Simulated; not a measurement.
In doubt: masses and optical values from hybrid runs of this build are listed as unsure (in some of the runs), which bears on the screening that GW takes from such a start.

Consider CdS (Greenockite).

```xyz
4
Lattice="4.1370 0.0000 0.0000 -2.0685 3.5827 0.0000 0.0000 0.0000 6.7144" Properties=species:S:1:pos:R:3 pbc="T T T"
Cd    2.0685    1.1942    0.0000
Cd    0.0000    2.3885    3.3572
S     2.0685    1.1942    2.5179
S     0.0000    2.3885    5.8751
```

The cell and positions come from the Crystallography Open Database and are kept as given unless a step says otherwise. PAW set soft_2, made with PBE.

Gaps computed with an electronic-structure code without a self-energy: HSE06 2.24 eV, r2SCAN 1.68 eV and PBE0 2.90 eV.

What gap should G0W0 on HSE06 give (6×6×2 mesh, 297 empty bands, screening to 120 eV, default PAW files)?

About 2.57 eV: on its mesh the run moves the gap from 2.24 eV by +0.32 eV. Among the scalar-relativistic levels given, HSE06 is nearest (−0.33 eV). Bands and cutoff are finite, so the gap is not at the basis limit. The miss can reach some tenths of an eV and take either sign; the mesh is an error of its own. The 6×6×2 mesh is coarse for this cell (its supercell is 13 Å along the shortest edge). The RPA ε∞ on it, from the HSE06 start, is 4.57 and 4.66; such meshes misread the long-range screening, most where the gap is narrow. The many-body steps are scalar-relativistic: spin-orbit coupling is not in them.

Wall times in the study that this comes from, which may hold more runs than are used here (CdS, 4 atoms), all on 1 × NVIDIA H100 80GB HBM3 (shared by up to 6 runs) with 3 threads of AMD EPYC 7R13 (Zen 3), shared host:

| run | level | k-mesh | cutoff | empty bands | screening cutoff | frequencies | wall time |
| --- | --- | --- | --- | --- | --- | --- | --- |
| SCF and bands | HSE06 | 6×6×2 | 420 eV | – | – | – | 20 s |
| SCF and bands | r2SCAN | 6×6×4 | 500 eV | – | – | – | 5 s |
| G0W0 | HSE06 | 6×6×2 | 420 eV | 297 | 120 eV | contour deformation | 56 s |
| SCF and bands | PBE0 | 6×6×2 | 420 eV | – | – | – | 20 s |

[Paths, hosts, dates, memory and timing lines, banners, echoed tables and standing remarks are left out of the program output.]

[Logs are printed without paths, hosts, clocks, repeated set-up lines and the standing remarks that a program may print on its own settings, such as how far it seeks lower states.]

[Runs of the session that timed out or met a known fault of the program may be left out.]

[Cells called generated may have been cut or substituted from an entry of the Crystallography Open Database or the Materials Project.]

[Hosts, paths, dates, database ids (printed as entryN), source tags and the programs' standing remarks are cut or masked in the printed files.]
